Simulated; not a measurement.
# Collinear magnetic orders of Er

Does Er prefer parallel or opposed moments?

Program: an electronic-structure code. Level of theory: PBE with U = 6 eV on Er f; plane-wave spin-polarised DFT, collinear, default PAW files, self-consistent single point. Results are calculated unless marked as measured.

In doubt: a part-filled 4f shell, where there is one, can sit in one of many states, so energies may not be the lowest and differences between runs may mislead.

## Step 1: Starting point

It takes space group P6_3/mmc (No. 194, hexagonal). The conventional cell has a = 3.559 Å, b = 3.559 Å, c = 5.587 Å, α = 90.00°, β = 90.00°, γ = 120.00°. Er has 12 Er at 3.47 to 3.56 Å nearest.

Coordinates:

```cif
data_structure
_symmetry_space_group_name_H-M 'P 1'
_symmetry_Int_Tables_number 1
_cell_length_a 3.5588
_cell_length_b 3.5588
_cell_length_c 5.5874
_cell_angle_alpha 90.000
_cell_angle_beta 90.000
_cell_angle_gamma 120.000
_cell_volume 61.28
loop_
_atom_site_label
_atom_site_type_symbol
_atom_site_fract_x
_atom_site_fract_y
_atom_site_fract_z
_atom_site_occupancy
Er1 Er 0.33333 0.66667 0.25000 1
Er2 Er 0.66667 0.33333 0.75000 1
```

## Step 2: Start 1: ferro ++

A self-consistent run from these starting moments shows which magnetic state they lead to.

All moments start parallel, the simplest order.

Input file input.yaml:

```yaml
crystal:
  lattice:
    - [3.5588, 0.0, 0.0]
    - [-1.7794, 3.082011207, 0.0]
    - [0.0, 0.0, 5.5874]
  atoms:
    - { symbol: Er, position: [0.3333333333, 0.6666666667, 0.25], spin: 3.0 }
    - { symbol: Er, position: [0.6666666667, 0.3333333333, 0.75], spin: 3.0 }
magnetization:
  spin_polarized: true
kpoints:
  mp_grid: { grid: [12, 12, 6] }
hamiltonian:
  xc: pbe
  hubbard: { sites: [{ species: Er, l: f, u_eff: 6.0 }] }
scf:
  occupations: { method: fermi_dirac, width: 0.15 }
  lower_state_search: "off"
checkpoint:
  write: ground.run
  compress: false
  write_wavefunctions: false
  write_every: 100000
```

The run is started by

```sh
> dft run input.yaml --threads 2 --pin off --max-ram 5120MiB --backend cpu --events-out ev --progress --plain --runs-dir out
```

Numbers of over 12 decimals in the logs are rounded to 6 here.

The log of the run:

```text
Er: projections on atomic orbitals take those of the free atom [Kr 4d10] 4f12 5s2 5p6 5d0 6s2, of charge +0.00 (hamiltonian.pseudopotentials.projection_atoms); the dataset's partial waves leave at most 1.3e-4 of an orbital's norm unspanned inside its sphere
band count auto-derived: 31, from the close of a first SCF at 30 (N_el = 44.0; filled up to band 22; 30 by the electrons, moments and atoms)
Engine: dft, aarch64-unknown-linux-gnu
Pseudopotentials: kind: paw
Pseudopotential: Er, paw, valence charge 22, recommended cutoff 420 eV (normal), Er.paw
Functional definition: PBE
  parameter kappa = 0.804
  parameter beta = 0.066725
  exchange = pbe_x(kappa = kappa, mu = beta*pi^2/3)
  correlation = pbe_c(beta = beta)
Crystal: 2 atoms, lattice volume = 61.284 Å³
Basis set: ecut = 420 eV, 1177 PW (Γ)
Bands: 30, of which v1, the nominal top of the filled ones, is band 22 counted from 1 (21 counted from 0)
Symmetry: 24 space group operations
Space group: P63/mmc (ITA 194), of the structure as read, at distance tolerance 3.9e-5 Å
Magnetic group: BNS 194.263 (UNI 1493), of the structure as read, at distance tolerance 3.9e-5 Å
k-points: 76 of 864
Non-local potential: Er, projectors of the file, l = 0: 3, l = 1: 2, l = 2: 2, l = 3: 3
PAW form: soft (Blöchl's): semilocal exchange-correlation on the pseudo side does not see the compensation charge
PAW one-centre angular grid: Er, 590 points (default); XC on 64 Gauss nodes
Initial density: superposition of atomic densities (chi_scale 0.1, normalization cell)
Starting moments: Σ|m| = 6 μB on 2 of 2 sites
Initial wavefunctions: pseudopotential atomic-orbital guess
Functional: x = pbe(κ = 0.804, μ = 0.219515), c = pbe(β = 0.066725)
iter 1 solved again at ethr=2.00e-3 eV; its pass at ethr=3.10e-3 eV (dr2=8.81e-1 eV) is discarded
SCF iter   1: F=—  HF=-24164.180253 eV  |F-HF|=—  |Δ(HF+E_count)|=         —  Δρ=4.73e-2 (↑4.73e-2 ↓3.00e-2)  dr2=8.81e-1  dr2_m=6.25e-1  M=4.657 μB ∫|m|=4.657 μB  β_m=0.30  ethr=2.00e-3  ⟨swp⟩=1.0  Hψ=22872  notcnv=0
preconditioner: auto → Kerker (q_TF=auto, 2.582 Å⁻¹)  [metal: Δε(μ)=0.008 eV  Ē_g=10.049 eV  σ=0.150 eV  W_gap=0.01  n_scr=22 (ndim 8)  ℏωp=30.0 eV  f_vac=0.000  D(μ)=19.51/eV (n_scr^D=438)]
spin=Collinear: Kerker preconditioning applied to the charge; magnetization (m = ρ↑ − ρ↓) channel mixes plain (no charge-response kernel on spin).
SCF iter   2: F=—  HF=-24164.873074 eV  |F-HF|=—  |Δ(HF+E_count)|=   6.93e-1  Δρ=1.36e-1 (↑2.65e-2 ↓1.36e-1)  dr2=6.14e0  dr2_m=3.53e0  M=6.200 μB ∫|m|=6.200 μB  β_m=1.00  ethr=2.00e-3  ⟨swp⟩=3.0  Hψ=8626  notcnv=0
SCF iter   3: F=—  HF=-24163.872310 eV  |F-HF|=—  |Δ(HF+E_count)|=    1.00e0  Δρ=5.20e-2 (↑4.32e-2 ↓5.20e-2)  dr2=5.90e-2  dr2_m=1.26e0  M=4.711 μB ∫|m|=4.711 μB  β_m=0.30  ethr=2.00e-3  ⟨swp⟩=2.5  Hψ=10549  notcnv=0
SCF iter   4: F=—  HF=-24164.444125 eV  |F-HF|=—  |Δ(HF+E_count)|=   5.72e-1  Δρ=5.14e-2 (↑3.08e-2 ↓5.14e-2)  dr2=2.19e-1  dr2_m=9.34e-1  M=4.503 μB ∫|m|=4.504 μB  β_m=0.30  ethr=1.34e-4  ⟨swp⟩=2.3  Hψ=7815  notcnv=0
SCF iter   5: F=—  HF=-24165.077385 eV  |F-HF|=—  |Δ(HF+E_count)|=   6.33e-1  Δρ=4.35e-2 (↑2.08e-2 ↓4.35e-2)  dr2=2.26e-1  dr2_m=4.89e-1  M=4.564 μB ∫|m|=4.566 μB  β_m=1.00  ethr=1.34e-4  ⟨swp⟩=2.0  Hψ=8244  notcnv=0
SCF iter   6: F=—  HF=-24166.235771 eV  |F-HF|=—  |Δ(HF+E_count)|=    1.16e0  Δρ=6.82e-2 (↑1.08e-2 ↓6.82e-2)  dr2=1.48e0  dr2_m=4.98e-1  M=4.174 μB ∫|m|=4.213 μB  β_m=0.30  ethr=1.34e-4  ⟨swp⟩=3.1  Hψ=13488  notcnv=0
SCF iter   7: F=—  HF=-24166.228458 eV  |F-HF|=—  |Δ(HF+E_count)|=   7.31e-3  Δρ=3.72e-2 (↑9.54e-3 ↓3.72e-2)  dr2=1.99e-1  dr2_m=2.22e-1  M=4.589 μB ∫|m|=4.628 μB  β_m=1.00  ethr=1.34e-4  ⟨swp⟩=2.7  Hψ=11085  notcnv=0
SCF iter   8: F=—  HF=-24168.375688 eV  |F-HF|=—  |Δ(HF+E_count)|=    2.15e0  Δρ=6.86e-2 (↑2.03e-2 ↓6.86e-2)  dr2=2.03e0  dr2_m=6.17e-1  M=5.398 μB ∫|m|=5.438 μB  β_m=1.00  ethr=1.34e-4  ⟨swp⟩=2.1  Hψ=7375  notcnv=0
SCF iter   9: F=—  HF=-24170.538161 eV  |F-HF|=—  |Δ(HF+E_count)|=    2.16e0  Δρ=9.49e-2 (↑3.79e-2 ↓9.49e-2)  dr2=7.01e0  dr2_m=5.48e-1  M=6.230 μB ∫|m|=6.265 μB  β_m=1.00  ethr=1.34e-4  ⟨swp⟩=2.1  Hψ=7700  notcnv=0
[...]
spin-set hold released at iteration 11 (site moments contracting): the magnetisation degrees of freedom join the quasi-Newton model from the next iteration; the mixer history was flushed
[...]
SCF iter  31: F=—  HF=-24171.940318 eV  |F-HF|=—  |Δ(HF+E_count)|=   4.02e-3  Δρ=9.64e-3 (↑9.29e-4 ↓9.64e-3)  dr2=4.79e-2  dr2_m=1.23e-2  M=4.203 μB ∫|m|=4.373 μB  β_m=0.58  ethr=5.61e-6  ⟨swp⟩=3.3  Hψ=12093  notcnv=0  defer=55
SCF iter  32: F=—  HF=-24171.938940 eV  |F-HF|=—  |Δ(HF+E_count)|=   1.38e-3  Δρ=2.47e-4 (↑3.86e-5 ↓2.47e-4)  dr2=1.82e-5  dr2_m=8.18e-6  M=4.186 μB ∫|m|=4.338 μB  β_m=0.79  ethr=5.61e-6  ⟨swp⟩=3.1  Hψ=11693  notcnv=0  defer=57
SCF iter  33: F=—  HF=-24171.939000 eV  |F-HF|=—  |Δ(HF+E_count)|=   6.00e-5  Δρ=1.83e-4 (↑4.25e-5 ↓1.83e-4)  dr2=1.53e-5  dr2_m=4.18e-6  M=4.184 μB ∫|m|=4.336 μB  β_m=0.89  ethr=4.13e-8  ⟨swp⟩=3.0  Hψ=8931  notcnv=0  defer=57
SCF iter  34: F=—  HF=-24171.939014 eV  |F-HF|=—  |Δ(HF+E_count)|=   1.40e-5  Δρ=8.52e-5 (↑1.60e-5 ↓8.52e-5)  dr2=3.31e-6  dr2_m=8.20e-7  M=4.184 μB ∫|m|=4.335 μB  β_m=0.95  ethr=3.49e-8  ⟨swp⟩=2.2  Hψ=7939  notcnv=0  defer=57
SCF iter  35: F=—  HF=-24171.939016 eV  |F-HF|=—  |Δ(HF+E_count)|=   1.56e-6  Δρ=3.76e-5 (↑2.68e-5 ↓3.76e-5)  dr2=1.61e-6  dr2_m=1.90e-8  M=4.183 μB ∫|m|=4.334 μB  β_m=0.94  ethr=7.52e-9  ⟨swp⟩=2.4  Hψ=7604  notcnv=0  defer=57
SCF iter  36: F=—  HF=-24171.939015 eV  |F-HF|=—  |Δ(HF+E_count)|=   3.29e-7  Δρ=2.39e-5 (↑2.56e-6 ↓2.39e-5)  dr2=2.90e-7  dr2_m=7.48e-8  M=4.184 μB ∫|m|=4.335 μB  β_m=0.97  ethr=3.65e-9  ⟨swp⟩=1.3  Hψ=4931  notcnv=0  defer=57
SCF iter  37: F=-24171.939015 eV  HF=-24171.939015 eV  |F-HF|=1.34e-9  |Δ(HF+E_count)|=   1.42e-8  Δρ=6.66e-7 (↑5.50e-7 ↓6.66e-7)  dr2=7.41e-10  dr2_m=5.44e-11  M=4.184 μB ∫|m|=4.335 μB  ethr=2.27e-10  ⟨swp⟩=5.7  Hψ=20424  notcnv=0
SCF 1, on 30 bands, converged in 37 iterations: F = -24171.939015 eV; the run's SCF on all bands comes behind
  greatest PAW one-centre occupation: 0.999 electrons in one spin orbital (limit 2), on the Er atom at site 1 (counted from 0), in its partial waves of l = 0
The result of the SCF on 30 bands, without forces or a stress, told ahead of the SCF on all bands, whose result is the run's:
SCF converged after 37 iterations
Magnetization: 4.1837 μB (24.0918 up, 19.9082 down)
Absolute magnetization: 4.3134 μB (∫|ρ↑−ρ↓|, with the PAW one-centre terms)
Spin contamination: 0.1086 ħ² per cell (⟨S²⟩ above its minimum at these occupations)
Per-site moments (μB) at R_I (Å): [(2.074728, 1.430516), (2.074728, 1.430516)]
Free energy (F): -24171.939015 eV
Harris-Foulkes:  -24171.939015 eV  (|F-HF|=1.34e-9)
Internal energy: -24171.781786 eV  (E = F + TS)
E sigma→0 (E₀):  -24171.860401 eV
Entropy (-TS):   -0.157229 eV (-78.615 meV/atom)
Fermi energy:    12.586847 eV
--- Per-component energies (eV) ---
  E_band       = 44.247859
  E_kinetic    = 744.042270
  E_local      = -9164.325149  (includes V_loc(G=0)·N_el)
  E_nonlocal   = 1403.132115
  E_hartree    = 3952.174228
  E_xc         = -382.786808
  E_vxc        = -446.339317  (∫ρ·V_xc dr)
  E_hubbard    = 0.574631  (on-site DFT+U / exact-exchange correction)
  E_vhub       = -70.276854  (the Hubbard potential's part of the band-sum identity)
  E_paw        = -14293.530285  (= ΣΔE_a)
  E_vpaw       = -326.334066  (= ΣTr[D̂ρ^β])
  E_aug_tail   = 0.000001  (compensation charges beyond the density's cutoff)
  E_ewald      = -6431.062788
  E_smearing   = -0.157229  (= −TS)
  E_closure    = -0.000000  (closes the sum)
  Σ components = -24171.939015   (vs F -24171.939015, Δ=0.00e0)
--- Band table (eV; the first three rows and the last of 152) ---
  k-point 0 ↑: bands = [... 18 lower, 10.1406, 10.1406, 10.1923, 10.2666, 10.2751, 11.0290, 14.0986, 15.5555, ... 4 higher]
  k-point 1 ↑: bands = [... 18 lower, 10.1367, 10.1367, 10.1931, 10.2671, 10.2745, 10.8064, 14.0495, 15.4245, ... 4 higher]
  k-point 2 ↑: bands = [... 18 lower, 10.1240, 10.1240, 10.1415, 10.1835, 10.2687, 10.2729, 14.1719, 15.3001, ... 4 higher]
  k-point 75 ↓: bands = [... 18 lower, 12.8607, 12.8607, 12.9159, 12.9159, 13.9572, 13.9572, 17.0320, 17.0320, ... 4 higher]
Bands: 31, of which v1, the nominal top of the filled ones, is band 22 counted from 1 (21 counted from 0)
Initial density: handed on by an earlier stage of this run
Starting moments: Σ|m| = 6 μB on 2 of 2 sites; this step starts from the density that it was given
iter 1 solved again at ethr=1.17e-8 eV; its pass at ethr=3.10e-3 eV (dr2=5.14e-6 eV) is discarded
SCF iter   1: F=—  HF=-24171.939015 eV  |F-HF|=—  |Δ(HF+E_count)|=         —  Δρ=6.63e-7 (↑6.09e-7 ↓6.63e-7)  dr2=8.29e-10  dr2_m=6.83e-11  M=4.184 μB ∫|m|=4.335 μB  β_m=0.30  ethr=1.17e-8  ⟨swp⟩=5.4  Hψ=39857  notcnv=0
preconditioner: auto → Kerker (q_TF=auto, 2.582 Å⁻¹)  [metal: Δε(μ)=0.002 eV  Ē_g=11.440 eV  σ=0.150 eV  W_gap=0.00  n_scr=22 (ndim 8)  ℏωp=30.0 eV  f_vac=0.000  D(μ)=2.00/eV (n_scr^D=22)]
spin=Collinear: Kerker preconditioning applied to the charge; magnetization (m = ρ↑ − ρ↓) channel mixes plain (no charge-response kernel on spin).
SCF iter   2: F=-24171.939015 eV  HF=-24171.939015 eV  |F-HF|=5.20e-10  |Δ(HF+E_count)|=   1.51e-7  Δρ=8.55e-7 (↑7.04e-7 ↓8.55e-7)  dr2=1.59e-9  dr2_m=2.17e-11  M=4.184 μB ∫|m|=4.335 μB  ethr=1.88e-12  ⟨swp⟩=9.0  Hψ=24361  notcnv=0
SCF 2 converged in 2 iterations: F = -24171.939015 eV  dr2 = 1.59e-9
SCF converged after 39 iterations (37 of them on 30 bands)
Magnetization: 4.1837 μB (24.0918 up, 19.9082 down)
Absolute magnetization: 4.3134 μB (∫|ρ↑−ρ↓|, with the PAW one-centre terms)
Spin contamination: 0.1086 ħ² per cell (⟨S²⟩ above its minimum at these occupations)
Per-site moments (μB) at R_I (Å): [(2.074731, 1.430516), (2.074731, 1.430516)]
Free energy (F): -24171.939015 eV
Harris-Foulkes:  -24171.939015 eV  (|F-HF|=5.20e-10)
Internal energy: -24171.781784 eV  (E = F + TS)
E sigma→0 (E₀):  -24171.860399 eV
Entropy (-TS):   -0.157232 eV (-78.616 meV/atom)
Fermi energy:    12.586851 eV
--- Per-component energies (eV) ---
  E_band       = 44.248765
  E_kinetic    = 744.042479
  E_local      = -9164.320571  (includes V_loc(G=0)·N_el)
  E_nonlocal   = 1403.132088
  E_hartree    = 3952.170359
  E_xc         = -382.786914
  E_vxc        = -446.339460  (∫ρ·V_xc dr)
  E_hubbard    = 0.574655  (on-site DFT+U / exact-exchange correction)
  E_vhub       = -70.276834  (the Hubbard potential's part of the band-sum identity)
  E_paw        = -14293.531093  (= ΣΔE_a)
  E_vpaw       = -326.333856  (= ΣTr[D̂ρ^β])
  E_aug_tail   = 0.000001  (compensation charges beyond the density's cutoff)
  E_ewald      = -6431.062788
  E_smearing   = -0.157232  (= −TS)
  E_closure    = 0.000000  (closes the sum)
  Σ components = -24171.939015   (vs F -24171.939015, Δ=0.00e0)
--- Band table (eV; the first three rows and the last of 152) ---
  k-point 0 ↑: bands = [... 18 lower, 10.1406, 10.1406, 10.1924, 10.2666, 10.2751, 11.0290, 14.0986, 15.5555, ... 5 higher]
  k-point 1 ↑: bands = [... 18 lower, 10.1367, 10.1367, 10.1931, 10.2672, 10.2745, 10.8064, 14.0495, 15.4245, ... 5 higher]
  k-point 2 ↑: bands = [... 18 lower, 10.1240, 10.1240, 10.1415, 10.1835, 10.2687, 10.2730, 14.1719, 15.3001, ... 5 higher]
  k-point 75 ↓: bands = [... 18 lower, 12.8607, 12.8607, 12.9159, 12.9159, 13.9572, 13.9572, 17.0320, 17.0320, ... 5 higher]
Occupation matrices written to <dir>
```

The job ended after 30 s (2 threads of Arm Neoverse V2, shared host; peak memory 0.5 GiB).

Site moment by atom:

| atom | site moment (μB) |
| --- | --- |
| Er1 | 2.07 |
| Er2 | 2.07 |

The run ends ferromagnetic, with moments up to 2.07 μB.

## Step 3: Run 2 (antiferro +−)

Opposed moments come next; the k mesh has the same density, so that energies compare.

Changes to input.yaml since step 2:

```diff
@@ -7,3 +7,3 @@
     - { symbol: Er, position: [0.3333333333, 0.6666666667, 0.25], spin: 3.0 }
-    - { symbol: Er, position: [0.6666666667, 0.3333333333, 0.75], spin: 3.0 }
+    - { symbol: Er, position: [0.6666666667, 0.3333333333, 0.75], spin: -3.0 }
 magnetization:
```

The log of the run:

```text
[...]
Crystal: 2 atoms, lattice volume = 61.284 Å³
Basis set: ecut = 420 eV, 1177 PW (Γ)
Bands: 30, of which v1, the nominal top of the filled ones, is band 22 counted from 1 (21 counted from 0)
Symmetry: 12 space group operations
[...]
k-points: 76 of 864 (time reversal used)
[...]
Starting moments: Σ|m| = 6 μB on 2 of 2 sites
Starting magnetic order: antiferromagnet; an inversion exchanges its spin sublattices: spin-degenerate at every k-point
[...]
SCF iter  22: F=-24171.940277 eV  HF=-24171.940277 eV  |F-HF|=3.57e-9  |Δ(HF+E_count)|=   6.88e-8  Δρ=4.53e-6 (↑4.53e-6 ↓2.06e-6)  dr2=2.00e-8  dr2_m=2.96e-9  M=0.000 μB ∫|m|=4.311 μB  ethr=2.27e-10  ⟨swp⟩=5.9  Hψ=17675  notcnv=0
SCF 1, on 30 bands, converged in 22 iterations: F = -24171.940277 eV; the run's SCF on all bands comes behind
[...]
SCF converged after 22 iterations
Magnetization: 0.0001 μB (22.0001 up, 21.9999 down)
Absolute magnetization: 4.2904 μB (∫|ρ↑−ρ↓|, with the PAW one-centre terms)
[...]
Per-site moments (μB) at R_I (Å): [(2.088999, 1.430516), (-2.088938, 1.430516)]
Free energy (F): -24171.940277 eV
[...]
Internal energy: -24171.782047 eV  (E = F + TS)
E sigma→0 (E₀):  -24171.861162 eV
Entropy (-TS):   -0.158230 eV (-79.115 meV/atom)
Fermi energy:    12.581834 eV
[...]
--- Band table (eV; the first three rows and the last of 152) ---
  k-point 0 ↑: bands = [... 18 lower, 11.1442, 11.3305, 11.5107, 11.7497, 14.2665, 15.6205, 15.6205, 16.1156, ... 4 higher]
  k-point 1 ↑: bands = [... 18 lower, 11.1456, 11.3008, 11.5106, 11.7451, 14.1882, 15.5004, 15.5004, 15.8833, ... 4 higher]
  k-point 2 ↑: bands = [... 18 lower, 11.1483, 11.2877, 11.5106, 11.7309, 14.2527, 15.3137, 15.4033, 15.4033, ... 4 higher]
  k-point 75 ↓: bands = [... 18 lower, 11.5475, 11.8700, 12.7837, 12.7857, 12.8172, 12.8525, 13.8367, 13.9871, ... 4 higher]
Bands: 31, of which v1, the nominal top of the filled ones, is band 22 counted from 1 (21 counted from 0)
[...]
SCF iter   2: F=-24171.940277 eV  HF=-24171.940277 eV  |F-HF|=1.02e-9  |Δ(HF+E_count)|=   7.75e-7  Δρ=3.20e-6 (↑3.20e-6 ↓1.72e-6)  dr2=1.10e-8  dr2_m=1.81e-9  M=0.000 μB ∫|m|=4.311 μB  ethr=4.24e-11  ⟨swp⟩=8.5  Hψ=22774  notcnv=0
SCF 2 converged in 2 iterations: F = -24171.940277 eV  dr2 = 1.10e-8
SCF converged after 24 iterations (22 of them on 30 bands)
Magnetization: 0.0001 μB (22.0001 up, 21.9999 down)
Absolute magnetization: 4.2904 μB (∫|ρ↑−ρ↓|, with the PAW one-centre terms)
[...]
Per-site moments (μB) at R_I (Å): [(2.088993, 1.430516), (-2.088944, 1.430516)]
Free energy (F): -24171.940277 eV
[...]
Internal energy: -24171.782047 eV  (E = F + TS)
E sigma→0 (E₀):  -24171.861162 eV
Entropy (-TS):   -0.158230 eV (-79.115 meV/atom)
Fermi energy:    12.581835 eV
[...]
--- Band table (eV; the first three rows and the last of 152) ---
  k-point 0 ↑: bands = [... 18 lower, 11.1443, 11.3306, 11.5107, 11.7497, 14.2665, 15.6205, 15.6205, 16.1156, ... 5 higher]
  k-point 1 ↑: bands = [... 18 lower, 11.1457, 11.3008, 11.5107, 11.7451, 14.1882, 15.5004, 15.5004, 15.8833, ... 5 higher]
  k-point 2 ↑: bands = [... 18 lower, 11.1483, 11.2877, 11.5107, 11.7309, 14.2527, 15.3137, 15.4033, 15.4033, ... 5 higher]
  k-point 75 ↓: bands = [... 18 lower, 11.5475, 11.8700, 12.7837, 12.7857, 12.8171, 12.8525, 13.8367, 13.9871, ... 5 higher]
Occupation matrices written to <dir>
```

Run time: 38 s. Hardware: 2 threads; peak memory 0.5 GiB.

Site moment by atom:

| atom | site moment (μB) |
| --- | --- |
| Er1 | 2.09 |
| Er2 | -2.09 |

The run ends antiferromagnetic, with moments up to 2.09 μB, 0.631 meV an atom below the first run in free energy.

(Continued in part 2 of 2.)

[Logs and program files are shortened in this print: banners, set-up blocks, solver, clock and traceback lines can be left out without a mark of their own.]

[Logs are printed without paths, hosts, clocks, repeated set-up lines and the standing remarks that a program may print on its own settings, such as how far it seeks lower states.]

[Hosts, paths, dates, database ids (printed as entryN), source tags and the programs' standing remarks are cut or masked in the printed files.]

[Where a cell is said to come from a database of computed structures, the database is the Materials Project.]
